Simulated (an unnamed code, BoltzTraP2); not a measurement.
# Band extrema and thermoelectric coefficients of K2Se

Aim: where do the bands of K2Se have their extrema, how heavy are electrons and holes, and what Seebeck coefficient follows?

Calculated with the unnamed code; DFT LDA, scalar-relativistic, plane waves, PAW.

## (1) Starting point

It takes space group Fm-3m (No. 225, cubic). The conventional cell has a = 7.676 Å, b = 7.676 Å, c = 7.676 Å, α = 90.00°, β = 90.00°, γ = 90.00°. Nearest to K lie 4 Se at 3.32 Å. Nearest to Se lie 8 K at 3.32 Å. Farther neighbours and most contacts between anions are not listed.

## (2) A first look on a coarse mesh

A coarse mesh with broad smearing shows cheaply whether there is a gap and how far the cell is from rest. The later settings follow from it.

File input.yaml:

```yaml
crystal:
  lattice:
    - [0.0, 3.838, 3.838]
    - [3.838, 0.0, 3.838]
    - [3.838, 3.838, 0.0]
  atoms:
    - { symbol: K, position: [0.25, 0.25, 0.25] }
    - { symbol: K, position: [0.75, 0.75, 0.75] }
    - { symbol: Se, position: [0.0, 0.0, 0.0] }
kpoints:
  mp_grid: { grid: [4, 4, 4] }
hamiltonian:
  xc: lda
scf:
  occupations: { method: gaussian, width: 0.1 }
output:
  forces: true
  stress: true
  eigenvalues: true
```

Run with:

```
dft run input.yaml --threads 2 --pin off --max-ram 5120MiB --backend cpu --events-out ev --progress --plain --runs-dir out
```

Numbers of over 12 decimals in the logs are rounded to 6 here.

Output:

```text
Engine: dft, x86_64-unknown-linux-gnu
Pseudopotentials: kind: paw
Pseudopotential: K, paw, valence charge 9, recommended cutoff 420 eV (normal), K.paw
Pseudopotential: Se, paw, valence charge 16, recommended cutoff 420 eV (normal), Se.paw
Functional definition: SPW92
  exchange = slater_x
  correlation = pw_c
Crystal: 3 atoms, lattice volume = 113.069 Å³
Basis set: ecut = 420 eV, 2229 PW (Γ)
Bands: 21, of which v1, the nominal top of the filled ones, is band 17 counted from 1 (16 counted from 0)
Symmetry: 48 space group operations
Space group: Fm-3m (ITA 225), of the structure as read, at distance tolerance 4.8e-5 Å
k-points: 8 of 64
Non-local potential: K, projectors of the file, l = 0: 3, l = 1: 2, l = 2: 2
Non-local potential: Se, projectors of the file, l = 0: 2, l = 1: 2, l = 2: 3, l = 3: 1
PAW form: soft (Blöchl's): semilocal exchange-correlation on the pseudo side does not see the compensation charge
PAW frozen core: K, regenerated for the run's functional, and the local potential with it (the file was generated under x = pbe(κ = 0.804, μ = 0.219515), c = pbe(β = 0.066725))
PAW frozen core: Se, regenerated for the run's functional, and the local potential with it (the file was generated under x = pbe(κ = 0.804, μ = 0.219515), c = pbe(β = 0.066725))
PAW one-centre angular grid: K, 110 points (default); XC on 64 Gauss nodes
PAW one-centre angular grid: Se, 590 points (default); XC on 64 Gauss nodes
Initial density: superposition of atomic densities (neutral atoms: chi_scale 0, normalization atom), corrected by the library's trained network
Initial wavefunctions: pseudopotential atomic-orbital guess
Functional: x = slater, c = lda
SCF iter   1: F=—  HF=-8379.135999 eV  |F-HF|=—  |Δ(HF+E_count)|=         —  Δρ=4.61e-3  dr2=1.33e-2  ethr=1.77e-3  ⟨swp⟩=5.6  Hψ=816  notcnv=0
preconditioner: auto → none  [insulator: Δε(μ)=1.865 eV  Ē_g=13.600 eV  σ=0.100 eV  W_gap=1.00  n_scr=14 (ndim 8)  ℏωp=15.6 eV  f_vac=0.193  D(μ)=0.00/eV (n_scr^D=0)  ε∞_Penn≈2.3]
SCF iter   2: F=—  HF=-8379.131925 eV  |F-HF|=—  |Δ(HF+E_count)|=   4.07e-3  Δρ=2.28e-3  dr2=2.27e-3  ethr=3.92e-5  ⟨swp⟩=2.2  Hψ=308  notcnv=0
SCF iter   3: F=—  HF=-8379.131414 eV  |F-HF|=—  |Δ(HF+E_count)|=   5.12e-4  Δρ=4.34e-4  dr2=3.94e-4  ethr=6.68e-6  ⟨swp⟩=2.0  Hψ=200  notcnv=0
SCF iter   4: F=—  HF=-8379.131287 eV  |F-HF|=—  |Δ(HF+E_count)|=   1.27e-4  Δρ=1.08e-4  dr2=1.62e-5  ethr=1.16e-6  ⟨swp⟩=2.2  Hψ=297  notcnv=0
SCF iter   5: F=—  HF=-8379.131281 eV  |F-HF|=—  |Δ(HF+E_count)|=   6.07e-6  Δρ=1.86e-5  dr2=2.31e-7  ethr=4.75e-8  ⟨swp⟩=2.0  Hψ=200  notcnv=0
SCF iter   6: F=-8379.131281 eV  HF=-8379.131281 eV  |F-HF|=2.82e-10  |Δ(HF+E_count)|=   5.07e-9  Δρ=2.52e-6  dr2=3.96e-9  ethr=2.94e-10  ⟨swp⟩=5.4  Hψ=668  notcnv=0
SCF 1 converged in 6 iterations: F = -8379.131281 eV  dr2 = 3.96e-9
  greatest PAW one-centre occupation: 1.000 electrons in one spin orbital (limit 2), on the Se atom at site 2 (counted from 0), in its partial waves of l = 2
SCF converged after 6 iterations
Free energy (F): -8379.131281 eV
Harris-Foulkes:  -8379.131281 eV  (|F-HF|=2.82e-10)
Internal energy: -8379.131281 eV  (E = F + TS)
E sigma→0 (E₀):  -8379.131281 eV
Fermi energy:    3.464501 eV
--- Per-component energies (eV) ---
  E_band       = -654.995306
  E_kinetic    = 626.817624
  E_local      = -4293.329838  (includes V_loc(G=0)·N_el)
  E_nonlocal   = -558.562453
  E_hartree    = 1921.676651
  E_xc         = -369.748814
  E_vxc        = -425.849927  (∫ρ·V_xc dr)
  E_paw        = -3312.285611  (= ΣΔE_a)
  E_vpaw       = 152.577105  (= ΣTr[D̂ρ^β])
  E_aug_tail   = -0.000601  (compensation charges beyond the density's cutoff)
  E_ewald      = -2396.430602
  E_core_change = 2.732362  (= ΣΔE_core)
  E_smearing   = -0.000000  (= −TS)
  E_closure    = 0.000000  (closes the sum)
  Σ components = -8379.131281   (vs F -8379.131281, Δ=0.00e0)
--- Forces (eV/Å), atoms counted from 1 ---
  atom   1  K      0.00000000    -0.00000000     0.00000000
  atom   2  K      0.00000000    -0.00000000     0.00000000
  atom   3  Se    -0.00000000     0.00000000    -0.00000000
  max |Σ_I F_I| component: 3.70e-17 eV/Å
--- Stress (GPa, compression-positive) ---
       -1.485294      -0.000000      -0.000000
        0.000000      -1.485294      -0.000000
        0.000000       0.000000      -1.485294
  P = ⅓ Tr σ = -1.4853 GPa (-14.853 kbar)
--- Band table (eV; the first three rows and the last of 8) ---
  k-point 0: bands = [... 13 lower, -7.5863, 2.3702, 2.3702, 2.3702, 4.4071, 7.6684, 7.6684, 9.6662]
  k-point 1: bands = [... 13 lower, -7.4957, 1.9893, 2.4237, 2.4237, 5.5124, 7.7200, 7.7200, 8.5084]
  k-point 2: bands = [... 13 lower, -7.4121, 1.8128, 2.4769, 2.4769, 6.7816, 7.0203, 7.8784, 7.8784]
  k-point 7: bands = [... 13 lower, -7.3693, 2.0890, 2.0890, 2.4896, 5.9421, 7.8488, 7.8488, 8.6454]
```

It took 0.53 s on 2 threads of Intel Xeon 6975P-C (Granite Rapids), shared host; peak memory 0.37 GiB; 0.91 s of CPU time.

In the SCF lines HF is the Harris–Foulkes energy and dr2 the Hartree energy of the density residual, in eV; the loop may stop once dr2 is under the threshold and the program's other checks hold. Hψ counts applications of the Hamiltonian.

A gap read on the k-mesh alone can miss the band edges.

Numbers from this step:

| Property | Result |
| --- | --- |
| free energy | -8379.1313 eV |
| pressure | -1.485 GPa |
| energy per atom | -2793.0438 eV |
| volume per atom | 37.69 Å³ |
| VBM k | 0, -0.5, -0.5 |
| CBM k | 0, 0, 0 |
| gap on the ground-state mesh | 1.895 eV |
| direct gap on the ground-state mesh | 2.037 eV |

The cell starts stretched (-1.5 GPa), and the mesh shows a gap of 1.90 eV.

## (3) Relaxing the structure

Band edges move by tens of meV for each per cent of volume, so cell and ions are relaxed before anything is read from the bands.

input.yaml, the sections that differ from step 2:

```yaml
kpoints:
  mp_grid: { grid: [6, 6, 6] }
scf:
  occupations: { method: gaussian, width: 0.02 }
relax:
  adjacent_minimum: "off"
  f_tol: 0.005
  max_steps: 80
  cell: { stress_tol: 0.05 }
# crystal, hamiltonian, output: as in step 2
```

Output:

```text
[...]
Crystal: 3 atoms, lattice volume = 113.069 Å³
Basis set: ecut = 420 eV, 2229 PW (Γ)
Bands: 21, of which v1, the nominal top of the filled ones, is band 17 counted from 1 (16 counted from 0)
Symmetry: 48 space group operations
[...]
k-points: 16 of 216
[...]
SCF iter   1: F=—  HF=-8379.137444 eV  |F-HF|=—  |Δ(HF+E_count)|=         —  Δρ=4.62e-3  dr2=1.35e-2  ethr=1.77e-3  ⟨swp⟩=6.5  Hψ=1705  notcnv=0
[...]
SCF iter   6: F=-8379.131987 eV  HF=-8379.131987 eV  |F-HF|=1.04e-9  |Δ(HF+E_count)|=   7.01e-8  Δρ=1.95e-6  dr2=2.39e-9  ethr=2.94e-10  ⟨swp⟩=5.2  Hψ=1402  notcnv=0
SCF 1 converged in 6 iterations: F = -8379.131987 eV  dr2 = 2.39e-9
[...]
relax step   1: F+E_penalty+E_count = -8379.13198713 eV  Δ(F+E_penalty+E_count) = +0.000e0 eV  max|allowed force component| = 6.168e-18 eV/Å  Δτ_max = 0.0000 Å  P = -1.485 GPa  Ω = 113.069 Å³  (6 SCF iters, dr2 threshold 1.00e-7 eV, accepted)
Crystal: 3 atoms, lattice volume = 108.098 Å³
Basis set: ecut = 420 eV, 2085 PW (Γ)
[...]
iter 1 solved again at ethr=9.72e-6 eV; its pass at ethr=3.10e-3 eV (dr2=3.31e-3 eV) is discarded
[...]
SCF iter   5: F=-8379.168201 eV  HF=-8379.168201 eV  |F-HF|=1.46e-8  |Δ(HF+E_count)|=   5.63e-7  Δρ=5.81e-6  dr2=2.33e-8  ethr=8.82e-10  ⟨swp⟩=5.6  Hψ=1529  notcnv=0
SCF 2 converged in 5 iterations: F = -8379.168201 eV  dr2 = 2.33e-8
relax step   2: F+E_penalty+E_count = -8379.16820069 eV  Δ(F+E_penalty+E_count) = -3.621e-2 eV  max|allowed force component| = 8.404e-17 eV/Å  Δτ_max = 0.0000 Å  P = -0.802 GPa  Ω = 108.098 Å³  energy of the carried Pulay correction = +2.760e-4 eV  (5 SCF iters, dr2 threshold 3.00e-7 eV, accepted)
Crystal: 3 atoms, lattice volume = 102.791 Å³
Basis set: ecut = 420 eV, 1989 PW (Γ)
[...]
SCF iter   5: F=-8379.179979 eV  HF=-8379.179979 eV  |F-HF|=4.83e-8  |Δ(HF+E_count)|=   3.06e-7  Δρ=7.51e-6  dr2=4.59e-8  ethr=8.82e-10  ⟨swp⟩=5.5  Hψ=1610  notcnv=0
SCF 3 converged in 5 iterations: F = -8379.179979 eV  dr2 = 4.59e-8
relax step   3: F+E_penalty+E_count = -8379.17997923 eV  Δ(F+E_penalty+E_count) = -1.178e-2 eV  max|allowed force component| = 7.787e-17 eV/Å  Δτ_max = 0.0000 Å  P = +0.154 GPa  Ω = 102.791 Å³  energy of the carried Pulay correction = +5.847e-4 eV  (5 SCF iters, dr2 threshold 3.00e-7 eV, accepted)
[...]
relax step   4: F+E_penalty+E_count = -8379.18029178 eV  Δ(F+E_penalty+E_count) = -3.125e-4 eV  max|allowed force component| = 7.633e-17 eV/Å  Δτ_max = 0.0000 Å  P = -0.012 GPa  Ω = 103.610 Å³  energy of the carried Pulay correction = +5.360e-4 eV  (5 SCF iters, dr2 threshold 5.93e-8 eV, accepted)
[...]
SCF iter   5: F=-8379.179841 eV  HF=-8379.179841 eV  |F-HF|=1.82e-12  |Δ(HF+E_count)|=  3.60e-10  Δρ=2.34e-7  dr2=1.78e-11  ethr=1.00e-12  ⟨swp⟩=4.0  Hψ=1602  notcnv=0
SCF 5 converged in 5 iterations: F = -8379.179841 eV  dr2 = 1.78e-11
relax step   5: F+E_penalty+E_count = -8379.17984099 eV  Δ(F+E_penalty+E_count) = +4.508e-4 eV  max|allowed force component| = 7.093e-17 eV/Å  Δτ_max = 0.0000 Å  P = -0.014 GPa  Ω = 103.610 Å³  stress off target by 1.44e-2 GPa  SCF on the basis re-selected at this cell (its energy is not comparable with the rows above)  (5 SCF iters)
basis re-selected at this cell: Δ(F+E_penalty+E_count) = +4.508e-4 eV, ΔP = -0.003 GPa vs the last step (what re-selecting the basis moved, of the pressure what is left beyond the Pulay correction that the steps carried, after the strain that the cell walked since its last selection, with what the two solves' SCF thresholds leave and, on support functions, any second-order correction that the steps lacked; it is no measure of the basis error at this ecutwfc). The dense FFT grid was sized anew with the basis: this SCF ran on 36×36×36 points, the steps before it on 40×40×40, so part of this shift can come from that change (see relax.cell in the input reference). [rest of the remark cut]
SCF converged after 5 iterations
Free energy (F): -8379.179841 eV
[...]
Internal energy: -8379.179841 eV  (E = F + TS)
E sigma→0 (E₀):  -8379.179841 eV
Fermi energy:    4.154978 eV
[...]
--- Stress (GPa, compression-positive) ---
       -0.014356       0.000000      -0.000000
        0.000000      -0.014356       0.000000
       -0.000000       0.000000      -0.014356
  P = ⅓ Tr σ = -0.0144 GPa (-0.144 kbar)
--- Band table (eV; the first three rows and the last of 16) ---
  k-point 0: bands = [... 13 lower, -7.0538, 2.8929, 2.8929, 2.8929, 5.1908, 8.2738, 8.2738, 10.5551]
  k-point 1: bands = [... 13 lower, -6.9838, 2.6631, 2.9305, 2.9305, 5.8125, 8.3087, 8.3087, 9.8826]
  k-point 2: bands = [... 13 lower, -6.8564, 2.4205, 3.0065, 3.0065, 6.8919, 8.4587, 8.4587, 8.7797]
  k-point 15: bands = [... 13 lower, -6.7429, 2.4235, 2.8742, 3.1027, 6.4710, 8.3102, 9.0597, 9.6733]
--- Relaxed structure (4 steps of the walk, 4 accepted, 1 SCFs on fresh bases) ---
  F+E_penalty+E_count = -8379.17984099 eV   max|allowed force component| = 7.093e-17 eV/Å   (the final SCF, on the basis selected at the relaxed cell)
  cell:  # Å, volume = 103.6101 Å³
    - [0, 3.727841, 3.727841]
    - [3.727841, 0, 3.727841]
    - [3.727841, 3.727841, 0]
  atoms:
    - { symbol: K, position: [0.25, 0.25, 0.25] }
    - { symbol: K, position: [0.75, 0.75, 0.75] }
    - { symbol: Se, position: [0, 0, 0] }
```

It took 3.2 s on 2 threads; peak memory 0.42 GiB; 5.7 s of CPU time.

Relaxation path:

```tsv
step	energy less that of the first step (eV)	largest force component (eV/Å)	pressure (GPa)	volume (Å³)
1	0.0000	0.0000	-1.48	113.07
2	-0.0362	0.0000	-0.80	108.10
3	-0.0480	0.0000	0.15	102.79
4	-0.0483	0.0000	-0.01	103.61
5*	-0.0479	0.0000	-0.01	103.61
```

Relaxation steps marked * repeat the geometry before them on a plane-wave basis chosen anew for their cell, so energy and pressure can jump there.

Forces are held to the 48 operations that the run works with; a distortion that breaks them can't arise in this run.

```tsv
conventional cell, symmetrised	before	after	change
a (Å)	7.676	7.456	-2.9 %
b (Å)	7.676	7.456	-2.9 %
c (Å)	7.676	7.456	-2.9 %
volume (Å³/atom)	37.69	34.54	-8.4 %
```

Final coordinates:

```xyz
3
Lattice="0.0000 3.7278 3.7278 3.7278 0.0000 3.7278 3.7278 3.7278 0.0000" Properties=species:S:1:pos:R:3 pbc="T T T"
K     1.8639    1.8639    1.8639
K     5.5918    5.5918    5.5918
Se    0.0000    0.0000    0.0000
```

This step gave:

* free energy: -8379.1798 eV
* pressure: -0.01436 GPa
* energy per atom: -2793.0599 eV
* volume per atom: 34.54 Å³
* gap on the ground-state mesh: 2.072 eV
* direct gap on the ground-state mesh: 2.298 eV

The relaxation ends with a pressure of -0.01 GPa.

## (4) Relaxation

This relaxation starts from the cell in which the run before ended, with a plane-wave basis chosen for that cell.

Changes to input.yaml since step 3:

```diff
@@ -2,5 +2,5 @@
   lattice:
-    - [0.0, 3.838, 3.838]
-    - [3.838, 0.0, 3.838]
-    - [3.838, 3.838, 0.0]
+    - [0.0, 3.727841271, 3.727841271]
+    - [3.727841271, 0.0, 3.727841271]
+    - [3.727841271, 3.727841271, 0.0]
   atoms:
```

Output:

```text
[...]
Crystal: 3 atoms, lattice volume = 103.610 Å³
Basis set: ecut = 420 eV, 2085 PW (Γ)
Bands: 21, of which v1, the nominal top of the filled ones, is band 17 counted from 1 (16 counted from 0)
Symmetry: 48 space group operations
[...]
k-points: 16 of 216
[...]
--- Relaxed structure (1 steps of the walk, 1 accepted, 1 SCFs on fresh bases) ---
[...]
cell:  # Å, volume = 103.6101 Å³
    - [0.0, 3.727841271, 3.727841271]
    - [3.727841271, 0.0, 3.727841271]
    - [3.727841271, 3.727841271, 0.0]
  atoms:
    - { symbol: K, position: [0.25, 0.25, 0.25] }
    - { symbol: K, position: [0.750000, 0.750000, 0.750000] }
    - { symbol: Se, position: [0.0, 0.0, 0.0] }
[key lines of the parts left out:]
SCF converged after 5 iterations
Free energy (F): -8379.179841 eV
Fermi energy:    4.154977 eV
P = ⅓ Tr σ = -0.0144 GPa (-0.144 kbar)
```

Wall time 1.3 s (2 threads); peak memory 0.41 GiB; 2.3 s of CPU time.

Little changed from the start: no atom moved by 0.005 Å and no cell edge by 0.1 %.

## (5) Tight relaxation

The runs that follow take small differences, which need a base closer to rest than an ordinary relaxation gives.

input.yaml, the sections that differ from step 4:

```yaml
scf:
  occupations: { method: fixed }
relax:
  adjacent_minimum: "off"
  f_tol: 0.001
  max_steps: 60
  cell: { stress_tol: 0.01 }
# crystal, kpoints, hamiltonian, output: as in step 4
```

Output:

```text
[...]
Crystal: 3 atoms, lattice volume = 103.610 Å³
Basis set: ecut = 420 eV, 2085 PW (Γ)
Bands: 21, of which v1, the nominal top of the filled ones, is band 17 counted from 1 (16 counted from 0)
Symmetry: 48 space group operations
[...]
k-points: 16 of 216
[...]
k-point 15: bands = [... 13 lower, -6.7397, 2.4262, 2.8771, 3.1058, 6.4739, 8.3140, 9.0637, 9.6773]
--- Relaxed structure (2 steps of the walk, 2 accepted, 1 SCFs on fresh bases) ---
[...]
cell:  # Å, volume = 103.5673 Å³
    - [0, 3.727327, 3.727327]
    - [3.727327, 0, 3.727327]
    - [3.727327, 3.727327, 0]
  atoms:
    - { symbol: K, position: [0.250000, 0.250000, 0.250000] }
    - { symbol: K, position: [0.75, 0.75, 0.75] }
    - { symbol: Se, position: [0, 0, 0] }
[key lines of the parts left out:]
SCF converged after 6 iterations
Free energy (F): -8379.179844 eV
Fermi energy:    3.121895 eV
P = ⅓ Tr σ = -0.0059 GPa (-0.059 kbar)
```

The job ended after 2.1 s (2 threads; peak memory 0.41 GiB; 3.9 s of CPU time).

Little changed from the start: no atom moved by 0.005 Å and no cell edge by 0.1 %.

Numbers from this step:

```
pressure                            : -0.005883 GPa
volume per atom                     : 34.52 Å³
gap on the ground-state mesh        : 2.073 eV
direct gap on the ground-state mesh : 2.299 eV
```

## (6) Band mesh and path

A mesh of 14×14×14 points at fixed density shows where the extrema lie and feeds the interpolation.

File input.yaml:

```yaml
crystal:
  lattice:
    - [0.0, 3.7273269165, 3.7273269165]
    - [3.7273269165, 0.0, 3.7273269165]
    - [3.7273269165, 3.7273269165, 0.0]
  atoms:
    - { symbol: K, position: [0.25, 0.25, 0.25] }
    - { symbol: K, position: [0.75, 0.75, 0.75] }
    - { symbol: Se, position: [0.0, 0.0, 0.0] }
kpoints:
  mp_grid: { grid: [6, 6, 6] }
  band_path:
    path:
      - [[0.0, 0.0, 0.0], [0.5, 0.0, 0.5], [0.625, 0.25, 0.625]]
      - [[0.375, 0.375, 0.75], [0.0, 0.0, 0.0], [0.5, 0.5, 0.5], [0.5, 0.25, 0.75], [0.5, 0.0, 0.5]]
    npoints: 8
hamiltonian:
  xc: lda
scf:
  occupations: { method: gaussian, width: 0.01 }
  n_extra_bands: 9
output:
  eigenvalues: true
  boltztrap: { nscf_kmesh: [14, 14, 14] }
checkpoint:
  read: start.run
  write: ck
  compress: false
  write_wavefunctions: false
  write_every: 100000
```

Output:

```text
[...]
Crystal: 3 atoms, lattice volume = 103.567 Å³
Basis set: ecut = 420 eV, 2085 PW (Γ)
Bands: 26, of which v1, the nominal top of the filled ones, is band 17 counted from 1 (16 counted from 0)
Symmetry: 48 space group operations
[...]
k-points: 16 of 216
[...]
SCF iter   2: F=-8379.179844 eV  HF=-8379.179844 eV  |F-HF|=4.91e-11  |Δ(HF+E_count)|=   5.84e-8  Δρ=1.52e-7  dr2=1.14e-11  ethr=1.00e-12  ⟨swp⟩=4.9  Hψ=1394  notcnv=0
SCF 1 converged in 2 iterations: F = -8379.179844 eV  dr2 = 1.14e-11
[...]
NSCF: frozen V_eff on 50 k-points
[...]
SCF converged after 2 iterations
Free energy (F): -8379.179844 eV
[...]
Internal energy: -8379.179844 eV  (E = F + TS)
E sigma→0 (E₀):  -8379.179844 eV
Fermi energy:    4.158332 eV
[...]
--- Band table (eV; the first three rows and the last of 16) ---
  k-point 0: bands = [... 13 lower, -7.0511, 2.8955, 2.8955, 2.8955, 5.1947, 8.2767, 8.2767, 10.5595, ... 5 higher]
  k-point 1: bands = [... 13 lower, -6.9810, 2.6657, 2.9332, 2.9332, 5.8166, 8.3118, 8.3118, 9.8867, ... 5 higher]
  k-point 2: bands = [... 13 lower, -6.8534, 2.4232, 3.0093, 3.0093, 6.8962, 8.4621, 8.4621, 8.7839, ... 5 higher]
  k-point 15: bands = [... 13 lower, -6.7397, 2.4262, 2.8771, 3.1058, 6.4739, 8.3140, 9.0637, 9.6773, ... 5 higher]
```

The job ended after 3.1 s (2 threads; peak memory 0.43 GiB).

The electronic bands at the labelled points (eV, zero at the Fermi level of the run; v1 is the highest filled band, c1 the lowest empty one):

```tsv
point	v3	v2	v1	c1	c2	c3	c4
Γ	-1.26	-1.26	-1.26	1.04	4.12	4.12	6.40
halfway	-1.75	-1.15	-1.15	2.46	3.67	4.57	5.06
X	-1.95	-1.04	-1.04	2.14	3.85	5.24	5.74
halfway	-1.88	-1.11	-1.04	2.21	3.93	5.28	5.52
U	-1.71	-1.30	-1.05	2.40	4.10	5.22	5.34
jump to K	-1.71	-1.30	-1.05	2.40	4.10	5.22	5.34
halfway	-1.67	-1.22	-1.16	2.60	4.03	4.20	5.48
Γ	-1.26	-1.26	-1.26	1.04	4.12	4.12	6.40
halfway	-1.64	-1.19	-1.19	2.21	4.21	4.21	5.21
L	-1.80	-1.11	-1.11	3.58	3.60	4.44	4.44
halfway	-1.66	-1.32	-1.08	2.82	4.13	4.72	4.77
W	-1.51	-1.51	-1.06	2.38	4.50	4.50	5.33
halfway	-1.82	-1.18	-1.05	2.25	4.03	5.10	5.59
X	-1.95	-1.04	-1.04	2.14	3.85	5.24	5.74
```

The electronic bands as a text plot (rows in eV, shown from -1.9 to 5.7 only):

```
    5.6 |    +        ++++ ++++++++        +                +++++
    5.2 |          +++++++++++++            +           ++++ ++++
    4.9 |     +++++        +                 ++       ++    +
    4.6 |     +++++         ++                    ++++++++++
    4.3 | ++++    +        +  ++++++++   +++++++++     ++  ++
    4.0 |++++   ++ ++++++++ +++++++++++++       +    ++      ++++
    3.6 |    +++                                 ++++
    3.3 |                                       +   +
    3.0 |                     ++               +     +
    2.7 |       ++         +++  +            ++       ++
    2.4 |     ++  +     +++                 +           ++++++
    2.1 |    +     +++++         ++                           +++
    1.7 |                          ++      +
    1.4 |  ++                            ++
    1.1 |++                          ++++
    0.8 |
    0.5 |
    0.1 |
   -0.2 |
   -0.5 |
   -0.8 |
   -1.1 |********************************************************
   -1.5 | ****             ***   *****  ****          *******
   -1.8 |     *************   ***           ***********     *****
         Γ           X  U|K            Γ         L        W     X
```

On this path the gap is indirect, 2.07 eV, with the valence top at X and the conduction bottom at Γ. The least direct gap is 2.30 eV.

(Part 1 of 2 ends here.)

[Launcher and loader lines and one remark on files are left out of these logs.]

[Logs are printed without paths, hosts, clocks, repeated set-up lines and the standing remarks that a program may print on its own settings, such as how far it seeks lower states.]

[Hosts, paths, dates, database ids (printed as entryN), source tags and the programs' standing remarks are cut or masked in the printed files.]
